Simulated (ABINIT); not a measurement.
# Excitons of BeS (F-43m): kernels and approximations, part 2 of 3

Aim: the absorption spectrum of BeS (F-43m) with electron-hole interaction, and what each part of the kernel does.

ABINIT 10.8.3.22 (patched build); PBE and many-body steps on it, plane waves. Known limits of the many-body steps: not at the basis limit; coarse k mesh; bindings not settled in the k mesh.

So far. Step 4 (Self-energy, 4×4×4 mesh, 30 bands, screening to 119.7 …): The gap on the mesh goes from 3.11 eV to 4.37 eV, a correction of +1.26 eV. Step 5 (Excitons): The lowest state lies at 6.268 eV, 0.654 eV under the direct gap.

The database entry behind the starting cell differs from later determinations by our own check (0.1 to 0.3 % short, probably kX units), so it need not match the best structure at ambient conditions.

### Step 6. Triplet (no exchange term)

Level of this step: Bethe-Salpeter equation on PBE with a scissors shift, plane waves, norm-conserving pseudopotentials (ABINIT).

Contents of run.abi:

```
acell 3*1.0 Angstrom
rprim 
  0.000000000000 2.425000000000 2.425000000000
  2.425000000000 0.000000000000 2.425000000000
  2.425000000000 2.425000000000 -0.000000000000
ntypat 2
znucl 4 16
natom 2
typat 1 2
xred 
  0.000000000000 0.000000000000 0.000000000000
  0.250000000000 0.250000000000 0.250000000000
pp_dirpath "pseudos"
pseudos "Be.upf, S.upf"
ecut 38
ngkpt 4 4 4
nshiftk 1
shiftk 0 0 0
kptopt 1
chksymbreak 0
istwfk *1
occopt 1
irdwfk 1
optdriver 99
bs_calctype 1
mbpt_sciss 1.258 eV
bs_loband 3
nband 9
bs_exchange_term 0
bs_coulomb_term 11
bs_coupling 0
bs_algorithm 1
bs_freq_mesh 0 11 0.1 eV
zcut 0.15 eV
ecuteps 4
ecutwfn 19
inclvkb 2
irdscr 1
indata_prefix "in"
outdata_prefix "out"
tmpdata_prefix "tmp"
```

Started as:

```sh
$ abinit run.abi > log
```

Numbers of over 12 decimals in the logs are rounded to 6 here.

The program printed:

```text
.Version 10.8.3.22 of ABINIT. v10.8.2 released Aug 2026.

 Symmetries : space group F-4 3 m (#216); Bravais cF (face-center cubic)
[... echo of the input left out ...]
== DATASET  1 ==================================================================
-   mpi_nproc: 1, omp_nthreads: -1 (-1 if OMP is not activated)

--- !DatasetInfo
iteration_state: {dtset: 1, }
dimensions: {natom: 2, nkpt: 8, mband: 9, nsppol: 1, nspinor: 1, nspden: 1, mpw: 778, }
cutoff_energies: {ecut:  19.0, pawecutdg:  -1.0, }
electrons: {nelect:   1.00000000E+01, charge:   0.00000000E+00, occopt:   1.00000000E+00, tsmear:   1.00000000E-02, }

 Exciton: Calculation of dielectric properties by solving the Bethe-Salpeter equation
 in frequency domain and reciprocal space on a transitions basis set.
 Based on a program developed by L. Reining, V. Olevano, F. Sottile,
 S. Albrecht, and G. Onida. Incorporated in ABINIT by M. Giantomassi.

.Using double precision arithmetic ; gwpc =  8

[... cell and pseudopotentials left out ...]
--------------------------------------------------------------------------------

 ==== K-mesh for the wavefunctions ====
 Number of points in the irreducible wedge :     8
[... list of points left out ...]
 Together with 24 symmetry operations and time-reversal symmetry
 yields    64 points in the full Brillouin Zone.

 ==== Q-mesh for the screening function ====
 Number of points in the irreducible wedge :     8
[... list of points left out ...]
 Together with 24 symmetry operations and time-reversal symmetry
 yields    64 points in the full Brillouin Zone.

 vcoul_init : cutoff-mode = AUXILIARY_FUNCTION
 q-points for optical limit:   1
     1)      0.000010    0.000020    0.000030
 setmesh: FFT mesh size selected  =    20x   20x   20
[...]
average of density, n =  0.051905
 r_s =    1.6630
 omega_plasma =   21.9766 [eV]

. Writing resonant excitonic Hamiltonian on file out_BSR; file size=   0.00 [Gb].
 Direct diagonalization of the resonant excitonic Hamiltonian, Matrix size= 768
. Using LAPACK sequential version.
 Excitonic eigenvalues in eV up to n=   32
   6.13037   6.15614   6.16223   6.19876   6.20767   6.21217   6.27891   6.28835
   6.29105   6.34518   6.35526   6.36152   6.39778   6.43402   6.43810   6.47337
   6.47636   6.49911   6.64485   6.64862   6.65183   6.65845   6.66396   6.66571
   6.72169   6.72409   6.73166   6.74552   6.74751   6.75199   6.79646   6.79746

 First excitonic eigenvalue=    6.13 [eV]
 Last  excitonic eigenvalue=   18.45 [eV]

 GW  direct gap       6.92  0.00 [eV]
 EXC direct gap       6.13  0.00 [eV]
 EXC binding energy   0.79  0.00 [eV]

 Excitonic eigenvalues up to the GW energy gap [eV]
  1 (  6.13  0.00)
  2 (  6.16  0.00)
  3 (  6.16  0.00)
[...]
45 (  6.90  0.00)
 46 (  6.90  0.00)

 Macroscopic dielectric function:
 omega [eV] <KS_RPA_nlf>  <GW_RPA_nlf>  <BSE>
   0.0000   6.3906   0.0000   5.5685   0.0000   6.6800  -0.0000
   0.1000   6.3918   0.0034   5.5692   0.0020   6.6812   0.0039
   0.2000   6.3952   0.0069   5.5712   0.0041   6.6851   0.0078
[...]
0.8000   6.4649   0.0283   5.6125   0.0167   6.7638   0.0320
   0.9000   6.4849   0.0321   5.6244   0.0189   6.7865   0.0363

 Writing KS-RPA macroscopic dielectric function without local fields to file: out_RPA_NLF_MDF
 Writing GW-RPA macroscopic dielectric function without local fields to file: out_GW_NLF_MDF
 Writing EXC Macroscopic dielectric function to file: out_EXC_MDF

== END DATASET(S) ==============================================================
================================================================================

 -outvars: echo values of variables after computation  --------
           etotal      0.0000000000E+00
            nband           9
             nkpt           8
          spgroup         216
 [... the other variables as echoed above ...]

 Calculation completed.
```

The lowest triplet lies at 6.130 eV; without spin-orbit coupling triplets are dark, so no spectrum is read.

### Step 7. Beyond Tamm-Dancoff

run.abi, as its differences from that of step 6:

```diff
@@ -28,5 +28,5 @@
 nband 9
-bs_exchange_term 0
+bs_exchange_term 1
 bs_coulomb_term 11
-bs_coupling 0
+bs_coupling 1
 bs_algorithm 1
```

Started as:

```sh
$ abinit run.abi > log
```

The program printed:

```text
.Version 10.8.3.22 of ABINIT. v10.8.2 released Aug 2026.

 Symmetries : space group F-4 3 m (#216); Bravais cF (face-center cubic)
[... echo of the input left out ...]
== DATASET  1 ==================================================================
-   mpi_nproc: 1, omp_nthreads: -1 (-1 if OMP is not activated)

--- !DatasetInfo
iteration_state: {dtset: 1, }
dimensions: {natom: 2, nkpt: 8, mband: 9, nsppol: 1, nspinor: 1, nspden: 1, mpw: 778, }
cutoff_energies: {ecut:  19.0, pawecutdg:  -1.0, }
electrons: {nelect:   1.00000000E+01, charge:   0.00000000E+00, occopt:   1.00000000E+00, tsmear:   1.00000000E-02, }

 Exciton: Calculation of dielectric properties by solving the Bethe-Salpeter equation
 in frequency domain and reciprocal space on a transitions basis set.
 Based on a program developed by L. Reining, V. Olevano, F. Sottile,
 S. Albrecht, and G. Onida. Incorporated in ABINIT by M. Giantomassi.

.Using double precision arithmetic ; gwpc =  8

[... cell and pseudopotentials left out ...]
--------------------------------------------------------------------------------

 ==== K-mesh for the wavefunctions ====
 Number of points in the irreducible wedge :     8
[... list of points left out ...]
 Together with 24 symmetry operations and time-reversal symmetry
 yields    64 points in the full Brillouin Zone.

 ==== Q-mesh for the screening function ====
 Number of points in the irreducible wedge :     8
[... list of points left out ...]
 Together with 24 symmetry operations and time-reversal symmetry
 yields    64 points in the full Brillouin Zone.

 vcoul_init : cutoff-mode = AUXILIARY_FUNCTION
 q-points for optical limit:   1
     1)      0.000010    0.000020    0.000030
 setmesh: FFT mesh size selected  =    20x   20x   20
[...]
q = (  0.000000  0.000000  0.842171) [r.l.u.]
 q = (  0.000000  0.729341  0.729341) [r.l.u.]
 q = (  0.729341  0.000000  0.729341) [r.l.u.]
 q = (  0.729341  0.729341  0.000000) [r.l.u.]
 Number of electrons calculated from density =    9.9902; Expected =   10.0000
 average of density, n =  0.051905
 r_s =    1.6630
 omega_plasma =   21.9766 [eV]

. Writing resonant excitonic Hamiltonian on file out_BSR; file size=   0.00 [Gb].
. Writing coupling excitonic Hamiltonian on file out_BSC; file size=   0.00 [Gb].
. Direct diagonalization of the full excitonic Hamiltonian, Matrix size= 1536
. Using LAPACK sequential version to solve FHv = ev with H positive definite.
 First excitonic eigenvalue:    6.27 [eV].
 Last  excitonic eigenvalue:   18.48 [eV].

 GW  direct gap       6.92  0.00 [eV]
 EXC direct gap       6.27  0.00 [eV]
 EXC binding energy   0.65  0.00 [eV]

 Excitonic eigenvalues up to the GW energy gap [eV]
769 (  6.27  0.00)
770 (  6.27  0.00)
771 (  6.28  0.00)
[...]
813 (  6.90  0.00)
814 (  6.90  0.00)

 Macroscopic dielectric function:
 omega [eV] <KS_RPA_nlf>  <GW_RPA_nlf>  <BSE>
   0.0000   6.3906   0.0000   5.5685   0.0000   5.8033  -0.0000
   0.1000   6.3918   0.0034   5.5692   0.0020   5.8042   0.0029
   0.2000   6.3952   0.0069   5.5712   0.0041   5.8071   0.0058
[...]
0.8000   6.4649   0.0283   5.6125   0.0167   5.8654   0.0237
   0.9000   6.4849   0.0321   5.6244   0.0189   5.8823   0.0268

 Writing KS-RPA macroscopic dielectric function without local fields to file: out_RPA_NLF_MDF
 Writing GW-RPA macroscopic dielectric function without local fields to file: out_GW_NLF_MDF
 Writing EXC Macroscopic dielectric function to file: out_EXC_MDF

== END DATASET(S) ==============================================================
================================================================================

 -outvars: echo values of variables after computation  --------
           etotal      0.0000000000E+00
            nband           9
             nkpt           8
          spgroup         216
 [... the other variables as echoed above ...]

 Calculation completed.
```

Numbers from this step:

```yaml
direct_gap_of_the_transition_levels: 6.923 eV
transitions_in_the_window: 768
lowest_state: 6.27 eV
binding_of_the_lowest_state_below_the_direct_gap: 0.6525 eV
coulomb_term_of_one_mesh_cell: 0.5836 eV
```

The binding is 1.1 times the screened Coulomb term of one mesh cell (0.58 eV), so it is not shown settled.

The lowest state lies at 6.270 eV, 0.653 eV under the direct gap.

### Step 8. RPA with local fields (no direct term)

run.abi, as its differences from that of step 7:

```diff
@@ -29,6 +29,6 @@
 bs_exchange_term 1
-bs_coulomb_term 11
-bs_coupling 1
-bs_algorithm 1
-bs_freq_mesh 0 11 0.1 eV
+bs_coulomb_term 0
+bs_coupling 0
+bs_algorithm 2
+bs_freq_mesh 0 13 0.1 eV
 zcut 0.15 eV
@@ -38,2 +38,4 @@
 irdscr 1
+bs_haydock_niter 300
+bs_haydock_tol -0.02 0
 indata_prefix "in"
```

Started as:

```sh
$ abinit run.abi > log
```

The program printed:

```text
.Version 10.8.3.22 of ABINIT. v10.8.2 released Aug 2026.

 Symmetries : space group F-4 3 m (#216); Bravais cF (face-center cubic)
[... echo of the input left out ...]
== DATASET  1 ==================================================================
-   mpi_nproc: 1, omp_nthreads: -1 (-1 if OMP is not activated)

--- !DatasetInfo
iteration_state: {dtset: 1, }
dimensions: {natom: 2, nkpt: 8, mband: 9, nsppol: 1, nspinor: 1, nspden: 1, mpw: 778, }
cutoff_energies: {ecut:  19.0, pawecutdg:  -1.0, }
[...]
0.1000   6.3918   0.0034   5.5692   0.0020   5.2095   0.0017
   0.2000   6.3952   0.0069   5.5712   0.0041   5.2112   0.0034
[...]
0.8000   6.4649   0.0283   5.6125   0.0167   5.2454   0.0138
   0.9000   6.4849   0.0321   5.6244   0.0189   5.2552   0.0156

== END DATASET(S) ==============================================================
================================================================================

 -outvars: echo values of variables after computation  --------
           etotal      0.0000000000E+00
            nband           9
             nkpt           8
          spgroup         216
 [... the other variables as echoed above ...]

 Calculation completed.
```

This step gave:

- direct gap of the transition levels: 6.923 eV
- transitions in the window: 768

### Step 9. Model screening

run.abi, as its differences from that of step 8:

```diff
@@ -29,3 +29,3 @@
 bs_exchange_term 1
-bs_coulomb_term 0
+bs_coulomb_term 21
 bs_coupling 0
@@ -37,3 +37,4 @@
 inclvkb 2
-irdscr 1
+mdf_epsinf 5.73
+irdden 1
 bs_haydock_niter 300
```

Started as:

```sh
$ abinit run.abi > log
```

The program printed:

```text
.Version 10.8.3.22 of ABINIT. v10.8.2 released Aug 2026.

 Symmetries : space group F-4 3 m (#216); Bravais cF (face-center cubic)
[... echo of the input left out ...]
== DATASET  1 ==================================================================
-   mpi_nproc: 1, omp_nthreads: -1 (-1 if OMP is not activated)

--- !DatasetInfo
iteration_state: {dtset: 1, }
dimensions: {natom: 2, nkpt: 8, mband: 9, nsppol: 1, nspinor: 1, nspden: 1, mpw: 778, }
cutoff_energies: {ecut:  19.0, pawecutdg:  -1.0, }
[...]
0.1000   6.3918   0.0034   5.5692   0.0020   6.0073   0.0028
   0.2000   6.3952   0.0069   5.5712   0.0041   6.0101   0.0056
[...]
0.8000   6.4649   0.0283   5.6125   0.0167   6.0671   0.0231
   0.9000   6.4849   0.0321   5.6244   0.0189   6.0835   0.0262

== END DATASET(S) ==============================================================
================================================================================

 -outvars: echo values of variables after computation  --------
           etotal      0.0000000000E+00
            nband           9
             nkpt           8
          spgroup         216
 [... the other variables as echoed above ...]

 Calculation completed.
```

Numbers from this step:

```
direct gap of the transition levels : 6.923 eV
transitions in the window           : 768
Coulomb term of one mesh cell       : 0.5836 eV
```

### Step 10. Empty states on the mesh, 6×6×6 mesh, 19 bands

This step: DFT, PBE, plane waves, norm-conserving pseudopotentials.

Contents of run.abi:

```
acell 3*1.0 Angstrom
rprim 
  0.000000000000 2.425000000000 2.425000000000
  2.425000000000 0.000000000000 2.425000000000
  2.425000000000 2.425000000000 -0.000000000000
ntypat 2
znucl 4 16
natom 2
typat 1 2
xred 
  0.000000000000 0.000000000000 0.000000000000
  0.250000000000 0.250000000000 0.250000000000
pp_dirpath "pseudos"
pseudos "Be.upf, S.upf"
ecut 38
ngkpt 6 6 6
nshiftk 1
shiftk 0.11 0.21 0.31
kptopt 3
chksymbreak 0
iscf -2
irdden 1
istwfk *1
nband 19
nbdbuf 4
tolwfr 1e-09
nstep 60
prtvol 0
indata_prefix "in"
outdata_prefix "out"
tmpdata_prefix "tmp"
```

Started as:

```sh
$ abinit run.abi > log
```

The program printed:

```text
.Version 10.8.3.22 of ABINIT. v10.8.2 released Aug 2026.

 Symmetries : space group F-4 3 m (#216); Bravais cF (face-center cubic)
[... echo of the input left out ...]
== DATASET  1 ==================================================================
-   mpi_nproc: 1, omp_nthreads: -1 (-1 if OMP is not activated)

--- !DatasetInfo
iteration_state: {dtset: 1, }
dimensions: {natom: 2, nkpt: 216, mband: 19, nsppol: 1, nspinor: 1, nspden: 1, mpw: 2174, }
cutoff_energies: {ecut:  38.0, pawecutdg:  -1.0, }
[...]
-3.49631   -0.36176    0.13493    0.13803    0.13962    0.34637    0.35075    0.35202
   0.36411    0.59709    0.60486    0.68914    0.75098    0.75145    0.75950    0.94556
   1.17922    1.18090    1.18785
 prteigrs : prtvol=0 or 1, do not print more k-points.

== END DATASET(S) ==============================================================
================================================================================

 -outvars: echo values of variables after computation  --------
            nband          19
             nkpt         216
          spgroup         216
 [... the other variables as echoed above ...]

 Calculation completed.
```

This step gave:

```
gap                                                           : 3.199 eV
k of the valence top                                          : 0.0183, 0.035, 0.0517
k of the conduction bottom                                    : 0.0183, -0.465, -0.4483
least direct gap                                              : 5.626 eV
k points computed                                             : 216
lowest point of the top converged band, above the valence top : 16.87 eV
```

On this mesh the gap is 3.199 eV.

### Step 11. Denser, shifted k mesh (6×6×6)

This step: Bethe-Salpeter equation on PBE with a scissors shift, plane waves, norm-conserving pseudopotentials.

run.abi, as its differences from that of step 10:

```diff
@@ -20,10 +20,23 @@
 chksymbreak 0
-iscf -2
+istwfk *1
+occopt 1
+irdwfk 1
+optdriver 99
+bs_calctype 1
+mbpt_sciss 1.258 eV
+bs_loband 3
+nband 9
+bs_exchange_term 1
+bs_coulomb_term 21
+bs_coupling 0
+bs_algorithm 2
+bs_freq_mesh 0 13 0.1 eV
+zcut 0.15 eV
+ecuteps 3
+ecutwfn 19
+inclvkb 2
+mdf_epsinf 5.73
 irdden 1
-istwfk *1
-nband 19
-nbdbuf 4
-tolwfr 1e-09
-nstep 60
-prtvol 0
+bs_haydock_niter 300
+bs_haydock_tol -0.02 0
 indata_prefix "in"
```

Started as:

```sh
$ abinit run.abi > log
```

The program printed:

```text
.Version 10.8.3.22 of ABINIT. v10.8.2 released Aug 2026.

 Symmetries : space group F-4 3 m (#216); Bravais cF (face-center cubic)
[... echo of the input left out ...]
== DATASET  1 ==================================================================
-   mpi_nproc: 1, omp_nthreads: -1 (-1 if OMP is not activated)

--- !DatasetInfo
iteration_state: {dtset: 1, }
dimensions: {natom: 2, nkpt: 216, mband: 9, nsppol: 1, nspinor: 1, nspden: 1, mpw: 771, }
cutoff_energies: {ecut:  19.0, pawecutdg:  -1.0, }
[...]
0.1000   5.5675   0.0026   4.9040   0.0016   5.3361   0.0022
   0.2000   5.5701   0.0052   4.9056   0.0032   5.3383   0.0045
[...]
0.8000   5.6227   0.0213   4.9376   0.0129   5.3835   0.0183
   0.9000   5.6379   0.0242   4.9468   0.0146   5.3965   0.0207

== END DATASET(S) ==============================================================
================================================================================

 -outvars: echo values of variables after computation  --------
           etotal      0.0000000000E+00
            nband           9
             nkpt         216
          spgroup         216
 [... the other variables as echoed above ...]

 Calculation completed.
```

Numbers from this step:

| Quantity | Value |
| --- | --- |
| direct gap of the transition levels | 6.884 eV |
| transitions in the window | 2592 |
| Coulomb term of one mesh cell | 0.3891 eV |

### Step 12. Empty states on the mesh, 8×8×8 mesh, 19 bands

This step: DFT, PBE, plane waves, norm-conserving pseudopotentials.

Contents of run.abi:

```
acell 3*1.0 Angstrom
rprim 
  0.000000000000 2.425000000000 2.425000000000
  2.425000000000 0.000000000000 2.425000000000
  2.425000000000 2.425000000000 -0.000000000000
ntypat 2
znucl 4 16
natom 2
typat 1 2
xred 
  0.000000000000 0.000000000000 0.000000000000
  0.250000000000 0.250000000000 0.250000000000
pp_dirpath "pseudos"
pseudos "Be.upf, S.upf"
ecut 38
ngkpt 8 8 8
nshiftk 1
shiftk 0.11 0.21 0.31
kptopt 3
chksymbreak 0
iscf -2
irdden 1
istwfk *1
nband 19
nbdbuf 4
tolwfr 1e-09
nstep 60
prtvol 0
indata_prefix "in"
outdata_prefix "out"
tmpdata_prefix "tmp"
```

Started as:

```sh
$ abinit run.abi > log
```

The program printed:

```text
.Version 10.8.3.22 of ABINIT. v10.8.2 released Aug 2026.

 Symmetries : space group F-4 3 m (#216); Bravais cF (face-center cubic)
[... echo of the input left out ...]
== DATASET  1 ==================================================================
-   mpi_nproc: 1, omp_nthreads: -1 (-1 if OMP is not activated)

--- !DatasetInfo
iteration_state: {dtset: 1, }
dimensions: {natom: 2, nkpt: 512, mband: 19, nsppol: 1, nspinor: 1, nspden: 1, mpw: 2175, }
cutoff_energies: {ecut:  38.0, pawecutdg:  -1.0, }
[...]
-3.49631   -0.36213    0.13730    0.13908    0.13999    0.34709    0.34982    0.35059
   0.36120    0.60058    0.60509    0.68909    0.75008    0.75032    0.75505    0.94295
   1.18360    1.18448    1.18849
 prteigrs : prtvol=0 or 1, do not print more k-points.

== END DATASET(S) ==============================================================
================================================================================

 -outvars: echo values of variables after computation  --------
            nband          19
             nkpt         512
          spgroup         216
 [... the other variables as echoed above ...]

 Calculation completed.
```

Numbers from this step:

* gap: 3.162 eV
* k of the valence top: 0.0138, 0.0263, 0.0388
* k of the conduction bottom: 0.0138, -0.4737, -0.4612
* least direct gap: 5.635 eV
* k points computed: 512
* lowest point of the top converged band, above the valence top: 16.74 eV

On this mesh the gap is 3.162 eV.

(Part 2 of 3 ends here.)

[Paths, hosts, dates, memory and timing lines, banners, echoed tables and standing remarks are left out of the program output.]

[Logs are printed without paths, hosts, clocks, repeated set-up lines and the standing remarks that a program may print on its own settings, such as how far it seeks lower states.]

[Runs of the session that timed out or met a known fault of the program may be left out.]

[Hosts, paths, dates, database ids (printed as entryN), source tags and the programs' standing remarks are cut or masked in the printed files.]

[G0W0 gaps are taken among the corrected bands and points alone; a level outside them can change the order at an edge.]

[Where the unnamed code stands beside ABINIT at settings called matched, ABINIT's density can come from a denser mesh and the files from another edition; pairs whose starting gaps differed by over 0.03 eV were left out, so agreement reads better than it is.]
